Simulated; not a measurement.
**7Li NMR of paramagnetic Li2MnSiO4**

How far does Mn shift the 7Li, 29Si and 17O resonances of Li2MnSiO4 at 320 K?

Main program and level: unnamed code; DFT, r2SCAN, plane-wave PAW, default files (PAW set soft_2), collinear spin, scalar-relativistic.

**1. The structure**

The structure is tetragonal, space group I-42m (No. 121). The conventional cell has a = 4.514 Å, b = 4.514 Å, c = 8.561 Å, α = 90.00°, β = 90.00°, γ = 90.00°. Nearest to Mn lie 4 O at 2.08 Å. Si has 4 O at 1.65 Å nearest. O has 1 Si at 1.65 Å and 2 Li at 2.00 Å and 1 Mn at 2.08 Å nearest. Nearest to Li lie 4 O at 2.00 Å. Farther neighbours and most contacts between anions are not listed.

The cell is a computed entry of the Materials Project; it need not be the form that is stable at ambient conditions. The run's cell holds 16 atoms, a multiple of the primitive cell, so that one ion can be reversed against another. The atoms were relaxed beforehand at this level of theory at fixed cell, with all moments parallel.

**2. The ferromagnetic state**

The hyperfine field is read from the state with all Mn moments parallel, which stands for the saturated paramagnet.

input.yaml

```yaml
crystal:
  lattice:
    - [9.027464, 0.0, 0.0]
    - [0.0, 4.513732, 0.0]
    - [-2.256866, -2.256866, 4.280301]
  atoms:
    - { symbol: Mn, position: [0.25, 0.4999998741, 0.0], spin: 5.0 }
    - { symbol: Mn, position: [0.75, 0.4999998741, 0.0], spin: 5.0 }
    - { symbol: Si, position: [0.0, -3.44e-08, 0.0] }
    - { symbol: Si, position: [0.5, -3.44e-08, 0.0] }
    - { symbol: O, position: [0.3388601815, 0.6777204375, 0.7767727657] }
    - { symbol: O, position: [0.8388601815, 0.6777204375, 0.7767727657] }
    - { symbol: O, position: [0.0495261255, 0.0990522686, 0.7767727292] }
    - { symbol: O, position: [0.5495261255, 0.0990522686, 0.7767727292] }
    - { symbol: O, position: [0.1611398185, 0.9009476718, 0.2232272343] }
    - { symbol: O, position: [0.6611398185, 0.9009476718, 0.2232272343] }
    - { symbol: O, position: [0.4504738745, 0.3222795395, 0.2232272708] }
    - { symbol: O, position: [0.9504738745, 0.3222795395, 0.2232272708] }
    - { symbol: Li, position: [0.1250000389, 0.7500001363, 0.5000000297] }
    - { symbol: Li, position: [0.6250000389, 0.7500001363, 0.5000000297] }
    - { symbol: Li, position: [0.3749999611, 0.2500001066, 0.4999999703] }
    - { symbol: Li, position: [0.8749999611, 0.2500001066, 0.4999999703] }
magnetization:
  spin_polarized: true
kpoints:
  mp_grid: { grid: [3, 6, 6] }
scf:
  lower_state_search: "off"
  occupations: { method: fermi_dirac, width: 0.02 }
hamiltonian:
  xc: r2scan
output:
  efg:
    contact_densities: true
    quadrupole_moments_barn: { Mn: 0.33, O: -0.02558, Li: -0.0401 }
  forces: false
  write_density: true
  write_potential: true
  elf: true
  volumetric_format: npy
```

On the command line:

```bash
$ dft run input.yaml --threads 4 --pin off --max-ram 8192MiB --backend cpu --events-out ev --progress --plain --runs-dir out
```

Numbers of over 12 decimals in the logs are rounded to 6 here.

The program printed:

```text
[a pick of lines, long numbers rounded; other set-up, energy and force rows are left out]
Functional definition: r2SCAN
Crystal: 16 atoms, lattice volume = 174.412 Å³
Basis set: ecut = 500 eV, 4429 PW (Γ), exchange–correlation on 288×144×160 points (64 copies of the dense FFT grid, shifted against one another)
Symmetry: 4 space group operations
Magnetic group: BNS 121.327 (UNI 987), of the structure as read, at distance tolerance 5.6e-5 Å
k-points: 34 of 108 (time reversal used)
Functional: x = r2scan, c = r2scan; τ floored in thin density (d = 2e-4 eV/Å³)
SCF iter   1: F=-14388.497906 eV  HF=-14487.197926 eV  |F-HF|=9.87e1  |Δ(HF+E_count)|=         —  Δρ=1.66e-1 (↑8.38e-2 ↓1.66e-1)  dr2=1.11e2  dr2_τ=3.96e-1  dr2_m=3.83e0  M=9.061 μB ∫|m|=9.061 μB  β_m=0.30  ethr=3.10e-3  ⟨swp⟩=6.0  Hψ=19196  notcnv=0  defer=93
preconditioner: auto → Kerker (q_TF=auto, 2.478 Å⁻¹)  [metal: Δε(μ)=0.005 eV  Ē_g=14.615 eV  σ=0.020 eV  W_gap=0.07  n_scr=44 (ndim 8)  ℏωp=24.2 eV  f_vac=0.000  D(μ)=16.97/eV (n_scr^D=212)]
SCF iter   2: F=-14471.337260 eV  HF=-14475.390357 eV  |F-HF|=4.05e0  |Δ(HF+E_count)|=    1.18e1  Δρ=3.41e-2 (↑3.41e-2 ↓3.24e-2)  dr2=9.22e0  dr2_τ=2.31e-1  dr2_m=6.92e-2  M=10.000 μB ∫|m|=10.011 μB  β_m=0.30  ethr=3.10e-3  ⟨swp⟩=3.2  Hψ=10768  notcnv=0  defer=808  κ⁻¹=1.0e0(r=1)
preconditioner: auto → Resta (q_TF=auto, 2.478 Å⁻¹)  ε∞=3.5  [insulator: Δε(μ)=2.936 eV  Ē_g=15.153 eV  σ=0.020 eV  W_gap=1.00  n_scr=44 (ndim 8)  ℏωp=24.2 eV  f_vac=0.000  D(μ)=0.00/eV (n_scr^D=0)  ε∞_Penn≈3.5]
SCF iter   3: F=-14473.744250 eV  HF=-14474.539035 eV  |F-HF|=7.95e-1  |Δ(HF+E_count)|=   8.51e-1  Δρ=2.07e-2 (↑2.07e-2 ↓1.97e-2)  dr2=3.44e0  dr2_τ=3.03e-2  dr2_m=2.91e-2  M=10.000 μB ∫|m|=10.012 μB  β_m=1.20  ethr=3.10e-3  ⟨swp⟩=2.7  Hψ=8222  notcnv=0  defer=806
SCF iter   4: F=-14474.470739 eV  HF=-14474.600235 eV  |F-HF|=1.29e-1  |Δ(HF+E_count)|=   6.12e-2  Δρ=1.46e-2 (↑1.42e-2 ↓1.46e-2)  dr2=1.57e0  dr2_τ=1.16e-2  dr2_m=5.62e-3  M=10.000 μB ∫|m|=10.040 μB  β_m=1.20  ethr=3.10e-3  ⟨swp⟩=2.3  Hψ=5991  notcnv=0  defer=805  κ⁻¹=1.0e0(r=1)
SCF iter   5: F=-14474.914119 eV  HF=-14474.788730 eV  |F-HF|=1.25e-1  |Δ(HF+E_count)|=   1.88e-1  Δρ=8.22e-3 (↑7.26e-3 ↓8.22e-3)  dr2=2.14e-1  dr2_τ=4.99e-3  dr2_m=9.06e-3  M=10.000 μB ∫|m|=10.044 μB  β_m=1.20  ethr=1.60e-3  ⟨swp⟩=2.5  Hψ=7857  notcnv=0  defer=805  κ⁻¹=6.2e-2(r=2)
SCF iter   6: F=-14474.934800 eV  HF=-14474.896968 eV  |F-HF|=3.78e-2  |Δ(HF+E_count)|=   1.08e-1  Δρ=4.74e-3 (↑4.74e-3 ↓4.38e-3)  dr2=8.03e-2  dr2_τ=1.74e-3  dr2_m=2.95e-4  M=10.000 μB ∫|m|=10.036 μB  β_m=1.20  ethr=2.19e-4  ⟨swp⟩=2.3  Hψ=6463  notcnv=0  defer=804  κ⁻¹=2.3e-2(r=3)
SCF iter   7: F=-14474.940177 eV  HF=-14474.942598 eV  |F-HF|=2.42e-3  |Δ(HF+E_count)|=   4.56e-2  Δρ=1.12e-3 (↑1.12e-3 ↓1.02e-3)  dr2=7.42e-3  dr2_τ=1.16e-4  dr2_m=1.90e-4  M=10.000 μB ∫|m|=10.029 μB  β_m=1.20  ethr=8.20e-5  ⟨swp⟩=2.0  Hψ=8184  notcnv=0  defer=804  κ⁻¹=1.4e-3(r=4)
SCF iter   8: F=-14474.941973 eV  HF=-14474.941966 eV  |F-HF|=7.83e-6  |Δ(HF+E_count)|=   6.32e-4  Δρ=5.75e-4 (↑5.75e-4 ↓5.63e-4)  dr2=1.58e-3  dr2_τ=3.23e-5  dr2_m=3.16e-5  M=10.000 μB ∫|m|=10.032 μB  β_m=1.20  ethr=7.57e-6  ⟨swp⟩=2.6  Hψ=7386  notcnv=0  defer=804  κ⁻¹=7.2e-4(r=5)
SCF iter   9: F=-14474.942624 eV  HF=-14474.942118 eV  |F-HF|=5.06e-4  |Δ(HF+E_count)|=   1.52e-4  Δρ=2.76e-4 (↑2.61e-4 ↓2.76e-4)  dr2=2.33e-4  dr2_τ=6.47e-6  dr2_m=4.33e-6  M=10.000 μB ∫|m|=10.032 μB  β_m=1.20  ethr=1.61e-6  ⟨swp⟩=2.0  Hψ=7354  notcnv=0  defer=804  κ⁻¹=1.3e-4(r=6)
SCF iter  10: F=-14474.942679 eV  HF=-14474.942534 eV  |F-HF|=1.45e-4  |Δ(HF+E_count)|=   4.16e-4  Δρ=1.75e-4 (↑1.75e-4 ↓1.53e-4)  dr2=1.12e-4  dr2_τ=1.60e-6  dr2_m=9.67e-7  M=10.000 μB ∫|m|=10.031 μB  β_m=1.20  ethr=2.38e-7  ⟨swp⟩=2.0  Hψ=7923  notcnv=0  defer=804  κ⁻¹=8.6e-6(r=7)
SCF iter  11: F=-14474.942697 eV  HF=-14474.942692 eV  |F-HF|=5.39e-6  |Δ(HF+E_count)|=   1.58e-4  Δρ=6.45e-5 (↑4.73e-5 ↓6.45e-5)  dr2=1.57e-5  dr2_τ=3.13e-7  dr2_m=5.71e-7  M=10.000 μB ∫|m|=10.031 μB  β_m=1.20  ethr=1.14e-7  ⟨swp⟩=2.1  Hψ=7188  notcnv=0  defer=804  κ⁻¹=4.0e-6(r=8)
SCF iter  12: F=-14474.942693 eV  HF=-14474.942688 eV  |F-HF|=4.98e-6  |Δ(HF+E_count)|=   3.83e-6  Δρ=2.42e-5 (↑2.42e-5 ↓2.01e-5)  dr2=2.09e-6  dr2_τ=2.44e-8  dr2_m=1.15e-7  M=10.000 μB ∫|m|=10.031 μB  β_m=1.20  ethr=1.60e-8  ⟨swp⟩=2.0  Hψ=7238  notcnv=0  defer=804  κ⁻¹=1.9e-6(r=8)
SCF iter  13: F=-14474.942694 eV  HF=-14474.942693 eV  |F-HF|=9.01e-7  |Δ(HF+E_count)|=   4.93e-6  Δρ=1.19e-5 (↑1.10e-5 ↓1.19e-5)  dr2=3.78e-7  dr2_τ=1.68e-8  dr2_m=6.79e-9  M=10.000 μB ∫|m|=10.031 μB  β_m=1.20  ethr=2.13e-9  ⟨swp⟩=2.0  Hψ=7248  notcnv=0  defer=804  κ⁻¹=2.0e-6(r=8)
SCF iter  14: F=-14474.942694 eV  HF=-14474.942694 eV  |F-HF|=2.48e-7  |Δ(HF+E_count)|=   9.94e-7  Δρ=5.79e-6 (↑5.70e-6 ↓5.79e-6)  dr2=9.64e-8  dr2_τ=4.20e-9  dr2_m=1.86e-9  M=10.000 μB ∫|m|=10.031 μB  β_m=1.20  ethr=1.02e-10  ⟨swp⟩=12.8  Hψ=23148  notcnv=0  κ⁻¹=1.1e-6(r=8)
SCF iter  15: F=-14474.942694 eV  HF=-14474.942694 eV  |F-HF|=2.03e-8  |Δ(HF+E_count)|=   3.08e-7  Δρ=2.57e-6 (↑2.57e-6 ↓1.99e-6)  dr2=2.52e-8  dr2_τ=3.30e-10  dr2_m=5.07e-10  M=10.000 μB ∫|m|=10.031 μB  ethr=9.83e-11  ⟨swp⟩=4.0  Hψ=13750  notcnv=0
SCF 1 converged in 15 iterations: F = -14474.942694 eV  dr2 = 2.52e-8
SCF converged after 15 iterations
Magnetization: 10.0000 μB (54.0000 up, 44.0000 down)
Absolute magnetization: 10.0316 μB (∫|ρ↑−ρ↓|, with the PAW one-centre terms)
Per-site moments (μB) at R_I (Å): [(4.063536, 0.857771), (4.063536, 0.857771), (0.00565712, 0.680478), (0.00565712, 0.680478), (0.043020, 0.680478), (0.043020, 0.680478), (0.043020, 0.680478), (0.043020, 0.680478), (0.043020, 0.680478), (0.043020, 0.680478), (0.043020, 0.680478), (0.043020, 0.680478), (0.000566606, 0.826361), (0.000566606, 0.826361), (0.000566606, 0.826361), (0.000566606, 0.826361)]
Free energy (F): -14474.942694 eV
Fermi energy:    7.378833 eV
--- PAW observables at the nuclei: V_zz in 10²¹ V/m², potentials from the cell's mean, atoms counted from 1 ---
  atom   1  Mn V_zz =    +7.048208   η = 0.0000   by run symmetry: allowed   C_q = +56.2402 MHz
            electrostatic potential = -3026.001542 V   contact ρ = 87689.723909 e/Å³   contact ρ_s (e/Å³): all electrons -2.718476, valence +7.375573
  atom   2  Mn V_zz =    +7.048208   η = 0.0000   by run symmetry: allowed   C_q = +56.2402 MHz
            electrostatic potential = -3026.001542 V   contact ρ = 87689.723909 e/Å³   contact ρ_s (e/Å³): all electrons -2.718476, valence +7.375573
  atom   3  Si V_zz =    +0.323602   η = 0.0000   by run symmetry: allowed
            electrostatic potential = -1356.393226 V   contact ρ = 12781.416468 e/Å³   contact ρ_s (e/Å³): all electrons +0.328052, valence +0.320861
  atom   4  Si V_zz =    +0.323602   η = 0.0000   by run symmetry: allowed
            electrostatic potential = -1356.393226 V   contact ρ = 12781.416468 e/Å³   contact ρ_s (e/Å³): all electrons +0.328052, valence +0.320861
  atom   5  O  V_zz =    +5.020168   η = 0.5601   by run symmetry: allowed   C_q = -3.1051 MHz
            electrostatic potential = -621.069954 V   contact ρ = 2150.259059 e/Å³   contact ρ_s (e/Å³): all electrons +0.453848, valence +0.533401
  atom   6  O  V_zz =    +5.020168   η = 0.5601   by run symmetry: allowed   C_q = -3.1051 MHz
            electrostatic potential = -621.069954 V   contact ρ = 2150.259059 e/Å³   contact ρ_s (e/Å³): all electrons +0.453848, valence +0.533401
  atom   7  O  V_zz =    +5.020166   η = 0.5601   by run symmetry: allowed   C_q = -3.1051 MHz
            electrostatic potential = -621.069953 V   contact ρ = 2150.259056 e/Å³   contact ρ_s (e/Å³): all electrons +0.453854, valence +0.533407
  atom   8  O  V_zz =    +5.020166   η = 0.5601   by run symmetry: allowed   C_q = -3.1051 MHz
            electrostatic potential = -621.069953 V   contact ρ = 2150.259056 e/Å³   contact ρ_s (e/Å³): all electrons +0.453854, valence +0.533407
  atom   9  O  V_zz =    +5.020168   η = 0.5601   by run symmetry: allowed   C_q = -3.1051 MHz
            electrostatic potential = -621.069954 V   contact ρ = 2150.259059 e/Å³   contact ρ_s (e/Å³): all electrons +0.453848, valence +0.533401
  atom  10  O  V_zz =    +5.020168   η = 0.5601   by run symmetry: allowed   C_q = -3.1051 MHz
            electrostatic potential = -621.069954 V   contact ρ = 2150.259059 e/Å³   contact ρ_s (e/Å³): all electrons +0.453848, valence +0.533401
  atom  11  O  V_zz =    +5.020166   η = 0.5601   by run symmetry: allowed   C_q = -3.1051 MHz
            electrostatic potential = -621.069953 V   contact ρ = 2150.259056 e/Å³   contact ρ_s (e/Å³): all electrons +0.453854, valence +0.533407
  atom  12  O  V_zz =    +5.020166   η = 0.5601   by run symmetry: allowed   C_q = -3.1051 MHz
            electrostatic potential = -621.069953 V   contact ρ = 2150.259056 e/Å³   contact ρ_s (e/Å³): all electrons +0.453854, valence +0.533407
  atom  13  Li V_zz =    -0.029245   η = 0.0000   by run symmetry: allowed   C_q = +0.0284 MHz
            electrostatic potential = -169.947587 V   contact ρ = 94.135640 e/Å³   contact ρ_s (e/Å³): all electrons -0.011894, valence -0.011987
  atom  14  Li V_zz =    -0.029245   η = 0.0000   by run symmetry: allowed   C_q = +0.0284 MHz
            electrostatic potential = -169.947587 V   contact ρ = 94.135640 e/Å³   contact ρ_s (e/Å³): all electrons -0.011894, valence -0.011987
  atom  15  Li V_zz =    -0.029245   η = 0.0000   by run symmetry: allowed   C_q = +0.0284 MHz
            electrostatic potential = -169.947587 V   contact ρ = 94.135640 e/Å³   contact ρ_s (e/Å³): all electrons -0.011894, valence -0.011987
  atom  16  Li V_zz =    -0.029245   η = 0.0000   by run symmetry: allowed   C_q = +0.0284 MHz
            electrostatic potential = -169.947587 V   contact ρ = 94.135640 e/Å³   contact ρ_s (e/Å³): all electrons -0.011894, valence -0.011987
--- Band table (eV; the first three rows and the last of 68) ---
  k-point 0 ↑: bands = ["-78.1156", "-78.1156", "-45.7193", "-45.7193", "-45.5610", "-45.5608", "-45.5608", "-45.5608", "-39.2687", "-39.2629", "-39.2629", "-39.2574", "-14.7641", "-14.5378", "-13.4398", "-13.2586", "-13.2491", "-13.2237", "-13.2206", "-13.2206", "-1.4971", "-1.4844", "0.0052", "0.0865", "0.3849", "0.4898", "0.4898", "0.6293", "0.9282", "1.0815", "1.1407", "1.6805", "1.8508", "2.2416", "2.2462", "2.3 [...]
  k-point 1 ↑: bands = ["-78.1156", "-78.1156", "-45.7193", "-45.7193", "-45.5610", "-45.5608", "-45.5608", "-45.5608", "-39.2686", "-39.2630", "-39.2629", "-39.2574", "-14.7366", "-14.5382", "-13.4308", "-13.2895", "-13.2591", "-13.2268", "-13.2235", "-13.2235", "-1.5046", "-1.4881", "0.1114", "0.1249", "0.4183", "0.5561", "0.5722", "0.5722", "0.9277", "1.0575", "1.0786", "1.7681", "1.8383", "2.1442", "2.2743", "2.2 [...]
  k-point 2 ↑: bands = ["-78.1156", "-78.1156", "-45.7193", "-45.7193", "-45.5610", "-45.5608", "-45.5608", "-45.5608", "-39.2685", "-39.2630", "-39.2629", "-39.2574", "-14.6776", "-14.5382", "-13.4308", "-13.3342", "-13.2895", "-13.2295", "-13.2295", "-13.2268", "-1.5091", "-1.4881", "0.1249", "0.3068", "0.4183", "0.5561", "0.7490", "0.7490", "0.9266", "1.0786", "1.0989", "1.7681", "1.8383", "1.9198", "2.1442", "2.2 [...]
  k-point 33 ↓: bands = ["-71.7690", "-71.7690", "-39.4361", "-39.4359", "-39.2673", "-39.2658", "-39.2634", "-39.2632", "-39.2324", "-39.2321", "-39.2299", "-39.2285", "-14.4184", "-14.3780", "-13.3122", "-13.2716", "-13.2141", "-13.1794", "-13.1737", "-13.1445", "-1.4321", "-1.3267", "-0.0569", "0.1855", "0.3287", "0.5191", "0.7310", "0.7539", "1.6958", "1.9059", "1.9220", "2.0470", "2.2059", "2.4067", "2.6079", "2 [...]
```

Run time: 38 s. Hardware: 4 threads of Intel Xeon 6975P-C (Granite Rapids), shared host; peak memory 1.5 GiB.

The cell holds 10.00 μB on 2 Mn, so S = 2.50. The contact field is B = (2μ₀/3) μB ρ_s, 7.769 T for 1 e/Å³, and A_iso = γB/(2πS) sums over all ions. The valence part leaves out the polarisation of the shells that the files keep in the core (H has none; for Li and Na most or all inner electrons count as valence):

```tsv
site	atom	atoms in cell	links to Mn	field (T)	valence part (T)	A_iso (MHz)
Li	13	4	4 Mn through links of 99° (4)	-0.0924	-0.0931	-0.612
Si	3	2	4 Mn through links of 117° (4)	2.55	2.49	-8.63
O	5	8	bonded to 1 Mn at 2.08 Å	3.53	4.14	-8.14
```

Spin density in the ab plane at fractional z = 0.000, with atoms of Mn and Si within 0.2 Å of it.

Values in e/Å³, 7 rows by 16 columns, each cell a mean:
```
0.0 0.0 0.0 0.0 0.0 0.0 0.0 0.0 0.0 0.0 0.0 0.0 0.0 0.0 0.0 0.0
0.0 0.0 0.0 0.1 0.1 0.0 0.0 0.0 0.0 0.0 0.0 0.1 0.1 0.0 0.0 0.0
0.0 0.0 0.1 1.2 1.8 0.3 0.0 0.0 0.0 0.0 0.1 1.2 1.8 0.3 0.0 0.0
0.0 0.0 0.3 3.5 5.5 0.7 0.0 0.0 0.0 0.0 0.3 3.5 5.5 0.7 0.0 0.0
0.0 0.0 0.1 0.5 0.7 0.1 0.0 0.0 0.0 0.0 0.1 0.5 0.7 0.1 0.0 0.0
0.0 0.0 0.0 0.0 0.0 0.0 0.0 0.0 0.0 0.0 0.0 0.0 0.0 0.0 0.0 0.0
0.0 0.0 0.0 0.0 0.0 0.0 0.0 0.0 0.0 0.0 0.0 0.0 0.0 0.0 0.0 0.0
```
Columns run along a (9.0 Å), rows up along b (4.5 Å). Atoms in or near the plane, at fractional coordinates: Mn at (0.25, 0.50), Mn at (0.75, 0.50), Si at (0.00, 0.00), Si at (0.50, 0.00).

**3. Reversing single moments**

Above the ordering point the moments are not free: their couplings set the Weiss constant, which scales every shift. Reversing one ion measures these couplings, and shows at once how much of each shift that ion sends.

Edit input.yaml of step 2 so:

```diff
@@ -6,4 +6,4 @@
   atoms:
-    - { symbol: Mn, position: [0.25, 0.4999998741, 0.0], spin: 5.0 }
-    - { symbol: Mn, position: [0.75, 0.4999998741, 0.0], spin: 5.0 }
+    - { symbol: Mn, position: [0.25, 0.4999998741, 0.0], spin: -4.1 }
+    - { symbol: Mn, position: [0.75, 0.4999998741, 0.0], spin: 4.1 }
     - { symbol: Si, position: [0.0, -3.44e-08, 0.0] }
@@ -36,5 +36 @@
   forces: false
-  write_density: true
-  write_potential: true
-  elf: true
-  volumetric_format: npy
```

The program printed:

```text
[a pick of lines, long numbers rounded; other set-up, energy and force rows are left out]
[...]
atom   1  Mn V_zz =    +7.051847   η = 0.0021   by run symmetry: allowed   C_q = +56.2693 MHz
[...]
atom   2  Mn V_zz =    +7.051847   η = 0.0021   by run symmetry: allowed   C_q = +56.2693 MHz
[...]
atom   3  Si V_zz =    +0.318338   η = 0.0032   by run symmetry: allowed
[...]
atom   4  Si V_zz =    +0.318338   η = 0.0032   by run symmetry: allowed
[...]
atom   5  O  V_zz =    +5.021070   η = 0.5612   by run symmetry: allowed   C_q = -3.1056 MHz
[...]
atom   6  O  V_zz =    +5.021070   η = 0.5612   by run symmetry: allowed   C_q = -3.1056 MHz
[...]
atom   7  O  V_zz =    +5.015103   η = 0.5649   by run symmetry: allowed   C_q = -3.1019 MHz
[...]
atom   8  O  V_zz =    +5.015103   η = 0.5649   by run symmetry: allowed   C_q = -3.1019 MHz
[...]
atom   9  O  V_zz =    +5.021070   η = 0.5612   by run symmetry: allowed   C_q = -3.1056 MHz
[...]
atom  10  O  V_zz =    +5.021070   η = 0.5612   by run symmetry: allowed   C_q = -3.1056 MHz
[...]
atom  11  O  V_zz =    +5.015103   η = 0.5649   by run symmetry: allowed   C_q = -3.1019 MHz
[...]
atom  12  O  V_zz =    +5.015103   η = 0.5649   by run symmetry: allowed   C_q = -3.1019 MHz
[...]
atom  13  Li V_zz =    -0.029121   η = 0.0073   by run symmetry: allowed   C_q = +0.0282 MHz
[...]
atom  14  Li V_zz =    -0.029121   η = 0.0073   by run symmetry: allowed   C_q = +0.0282 MHz
[...]
atom  15  Li V_zz =    -0.029121   η = 0.0073   by run symmetry: allowed   C_q = +0.0282 MHz
[...]
atom  16  Li V_zz =    -0.029121   η = 0.0073   by run symmetry: allowed   C_q = +0.0282 MHz
[...]
```

Wall time 20 s (4 threads); peak memory 1.4 GiB; 77 s of CPU time.

[end of part 1 of 2]

[Logs are printed without paths, hosts, clocks, repeated set-up lines and the standing remarks that a program may print on its own settings, such as how far it seeks lower states.]

[Hosts, paths, dates, database ids (printed as entryN), source tags and the programs' standing remarks are cut or masked in the printed files.]
